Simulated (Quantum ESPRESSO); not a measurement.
# Tuning a hybrid functional on GaSb, part 3 of 3

Aim: the gap of GaSb for a series of mixing parameters, and the slope.

Quantum ESPRESSO 7.5; DFT PBE, scalar-relativistic, plane waves, PseudoDojo norm-conserving pseudopotentials, table sr-pbe-0.4.1-standard (the session's first sound run).

So far. Step 7 (Hybrid run, α = 0.2): At α = 0.2 the gap is 0.594 eV, +147 meV from α = 0.15.

The database entry behind the starting cell differs from later determinations by our own check (about 0.4 % long), so it need not match the best structure at ambient conditions.

## (8) Hybrid run, α = 0.25

Level of this step: DFT HSE-type hybrid, scalar-relativistic, plane waves, PseudoDojo norm-conserving pseudopotentials, table sr-pbe-0.4.1-standard (Quantum ESPRESSO).

The geometry of step 7 again, with the exact exchange changed.

The input, scf.in:

```
&control
   calculation = 'scf'
   prefix = 'x'
   outdir = './tmp'
   pseudo_dir = './pseudo'
   tprnfor = .false.
   tstress = .false.
/
&system
   ibrav = 0
   nat = 2
   ntyp = 2
   ecutwfc = 80.0
   input_dft = 'hse'
   occupations = 'smearing'
   smearing = 'gaussian'
   degauss = 0.001
   nqx1 = 3
   nqx2 = 3
   nqx3 = 3
   ecutfock = 120
   exx_fraction = 0.25
/
&electrons
   conv_thr = 1.0d-08
   mixing_beta = 0.7
   electron_maxstep = 100
/
ATOMIC_SPECIES
 Ga     69.7230  Ga.upf
 Sb    121.7600  Sb.upf
CELL_PARAMETERS angstrom
     0.000000000    3.059000000    3.059000000
     3.059000000    0.000000000    3.059000000
     3.059000000    3.059000000    0.000000000
ATOMIC_POSITIONS crystal
 Ga     0.000000000   0.000000000   0.000000000
 Sb     0.750000000   0.750000000   0.750000000
K_POINTS automatic
 6 6 6 0 0 0
```

Run with:

```console
$ OMP_NUM_THREADS=1 mpirun -n 4 pw.x -nk 4 -in scf.in > scf.out
```

Output:

```text
[banner, memory and clock lines left out]
Program PWSCF v.7.5

     IMPORTANT: XC functional enforced from input :
     Exchange-correlation= HSE
                           (   1   4  12   4   0   0   0)
     EXX-fraction              =        0.25
     Any further DFT definition will be discarded
     Please, verify this is what you really want

     EXX fraction changed:   0.25
     Message from routine setup :
[...]
convergence has been achieved in   2 iterations

     Using ACE for calculation of exact exchange
     ACE projected onto    18 (nbndproj) and applied to    18 (nbnd) bands

!!   total energy              =    -321.75142003 Ry
     Harris-Foulkes estimate   =    -321.75142003 Ry
     est. exchange err (dexx)  =          5.4E-09 Ry
     - averaged Fock potential =      12.07818350 Ry
     + Fock energy (ACE)       =      -6.03909841 Ry

     EXX self-consistency reached

     XML data file, charge density, pseudopotentials, collected wavefunctions
[key lines of the parts left out:]
the Fermi energy is     8.0625 ev
```

Run time: 2.1 min. Hardware: 4 MPI ranks of Arm Neoverse V2, shared host; peak memory 1.5 GiB.

At α = 0.25 the gap is 0.746 eV, +152 meV from α = 0.2.

## (9) Hybrid run, α = 0.3

The geometry of step 8 again, with the exact exchange changed.

Changes to scf.in since step 8:

```diff
@@ -21,3 +21,3 @@
    ecutfock = 120
-   exx_fraction = 0.25
+   exx_fraction = 0.3
 /
```

Output:

```text
[banner, memory and clock lines left out]
Program PWSCF v.7.5

     IMPORTANT: XC functional enforced from input :
     Exchange-correlation= HSE
                           (   1   4  12   4   0   0   0)
     EXX-fraction              =        0.25
     Any further DFT definition will be discarded
     Please, verify this is what you really want

     EXX fraction changed:   0.30
     Message from routine setup :
[...]
convergence has been achieved in   1 iterations

     Using ACE for calculation of exact exchange
     ACE projected onto    18 (nbndproj) and applied to    18 (nbnd) bands

!!   total energy              =    -319.13466075 Ry
     Harris-Foulkes estimate   =    -319.13466075 Ry
     est. exchange err (dexx)  =          1.4E-09 Ry
     - averaged Fock potential =      14.47394913 Ry
     + Fock energy (ACE)       =      -7.23697717 Ry

     EXX self-consistency reached

     XML data file, charge density, pseudopotentials, collected wavefunctions
[key lines of the parts left out:]
the Fermi energy is     8.1241 ev
```

The job ended after 2.5 min (4 MPI ranks; peak memory 1.5 GiB).

At α = 0.3 the gap is 0.904 eV, +157 meV from α = 0.25.

## (10) Hybrid run, α = 0.35

Against step 9, at the same geometry, the exact exchange changes.

Changes to scf.in since step 9:

```diff
@@ -21,3 +21,3 @@
    ecutfock = 120
-   exx_fraction = 0.3
+   exx_fraction = 0.35
 /
```

Output:

```text
[banner, memory and clock lines left out]
Program PWSCF v.7.5

     IMPORTANT: XC functional enforced from input :
     Exchange-correlation= HSE
                           (   1   4  12   4   0   0   0)
     EXX-fraction              =        0.25
     Any further DFT definition will be discarded
     Please, verify this is what you really want

     EXX fraction changed:   0.35
     Message from routine setup :
[...]
convergence has been achieved in   2 iterations

     Using ACE for calculation of exact exchange
     ACE projected onto    18 (nbndproj) and applied to    18 (nbnd) bands

!!   total energy              =    -316.52065174 Ry
     Harris-Foulkes estimate   =    -316.52065175 Ry
     est. exchange err (dexx)  =          2.8E-09 Ry
     - averaged Fock potential =      16.86307347 Ry
     + Fock energy (ACE)       =      -8.43154236 Ry

     EXX self-consistency reached

     XML data file, charge density, pseudopotentials, collected wavefunctions
[key lines of the parts left out:]
the Fermi energy is     8.1850 ev
```

Elapsed: 2.5 min, on 4 MPI ranks; peak memory 1.5 GiB; 9.9 min of CPU time.

At α = 0.35 the gap is 1.065 eV, +161 meV from α = 0.3.

## (11) Hybrid run, α = 0.4

Against step 10, at the same geometry, the exact exchange changes.

Changes to scf.in since step 10:

```diff
@@ -21,3 +21,3 @@
    ecutfock = 120
-   exx_fraction = 0.35
+   exx_fraction = 0.4
 /
```

Output:

```text
[banner, memory and clock lines left out]
Program PWSCF v.7.5

     IMPORTANT: XC functional enforced from input :
     Exchange-correlation= HSE
                           (   1   4  12   4   0   0   0)
     EXX-fraction              =        0.25
     Any further DFT definition will be discarded
     Please, verify this is what you really want

     EXX fraction changed:   0.40
     Message from routine setup :
[...]
convergence has been achieved in   1 iterations

     Using ACE for calculation of exact exchange
     ACE projected onto    18 (nbndproj) and applied to    18 (nbnd) bands

!!   total energy              =    -313.90940877 Ry
     Harris-Foulkes estimate   =    -313.90940877 Ry
     est. exchange err (dexx)  =          6.0E-10 Ry
     - averaged Fock potential =      19.24559775 Ry
     + Fock energy (ACE)       =      -9.62280454 Ry

     EXX self-consistency reached

     XML data file, charge density, pseudopotentials, collected wavefunctions
[key lines of the parts left out:]
the Fermi energy is     8.2451 ev
```

Elapsed: 2.8 min, on 4 MPI ranks; peak memory 1.5 GiB.

At α = 0.4 the gap is 1.232 eV, +167 meV from α = 0.35.

## (12) Hybrid run, α = 0.45

Against step 11, at the same geometry, the exact exchange changes.

Changes to scf.in since step 11:

```diff
@@ -21,3 +21,3 @@
    ecutfock = 120
-   exx_fraction = 0.4
+   exx_fraction = 0.45
 /
```

Output:

```text
[banner, memory and clock lines left out]
Program PWSCF v.7.5

     IMPORTANT: XC functional enforced from input :
     Exchange-correlation= HSE
                           (   1   4  12   4   0   0   0)
     EXX-fraction              =        0.25
     Any further DFT definition will be discarded
     Please, verify this is what you really want

     EXX fraction changed:   0.45
     Message from routine setup :
[...]
convergence has been achieved in   1 iterations

     Using ACE for calculation of exact exchange
     ACE projected onto    18 (nbndproj) and applied to    18 (nbnd) bands

!!   total energy              =    -311.30094795 Ry
     Harris-Foulkes estimate   =    -311.30094795 Ry
     est. exchange err (dexx)  =          2.0E-09 Ry
     - averaged Fock potential =      21.62149083 Ry
     + Fock energy (ACE)       =     -10.81075603 Ry

     EXX self-consistency reached

     XML data file, charge density, pseudopotentials, collected wavefunctions
[key lines of the parts left out:]
the Fermi energy is     8.3044 ev
```

The job ended after 2.8 min (4 MPI ranks; peak memory 1.5 GiB; 11 min of CPU time).

At α = 0.45 the gap is 1.402 eV, +171 meV from α = 0.4.

## (13) Summary of results

```yaml
alpha_0p01: gap 0.063 eV
alpha_0p05: gap 0.168 eV
alpha_0p1: gap 0.305 eV
alpha_0p15: gap 0.447 eV
alpha_0p2: gap 0.594 eV
alpha_0p25: gap 0.746 eV
alpha_0p3: gap 0.904 eV
alpha_0p35: gap 1.065 eV
alpha_0p4: gap 1.232 eV
alpha_0p45: gap 1.402 eV
```

What this shows: The gap grows almost linearly with the share α of exact exchange: E_g = 0.01 eV + 3.04 eV · α, with a largest miss of 28 meV. The exchange is screened beyond 1/ω with ω = 0.106 per bohr, so only its short-range part is mixed in. The gap is read on the 6×6×6 mesh, with exchange summed on 3×3×3 points; an extremum off the mesh would lower it, and a coarse exchange sum shifts gap and slope. Total energies of these runs are not comparable with the semilocal one. The pseudopotentials and their core corrections were made with PBE. Spin–orbit coupling is left out.

[Launcher and loader lines and one remark on files are left out of these logs.]

[Logs are printed without paths, hosts, clocks, repeated set-up lines and the standing remarks that a program may print on its own settings, such as how far it seeks lower states.]

[Hosts, paths, dates, database ids (printed as entryN), source tags and the programs' standing remarks are cut or masked in the printed files.]
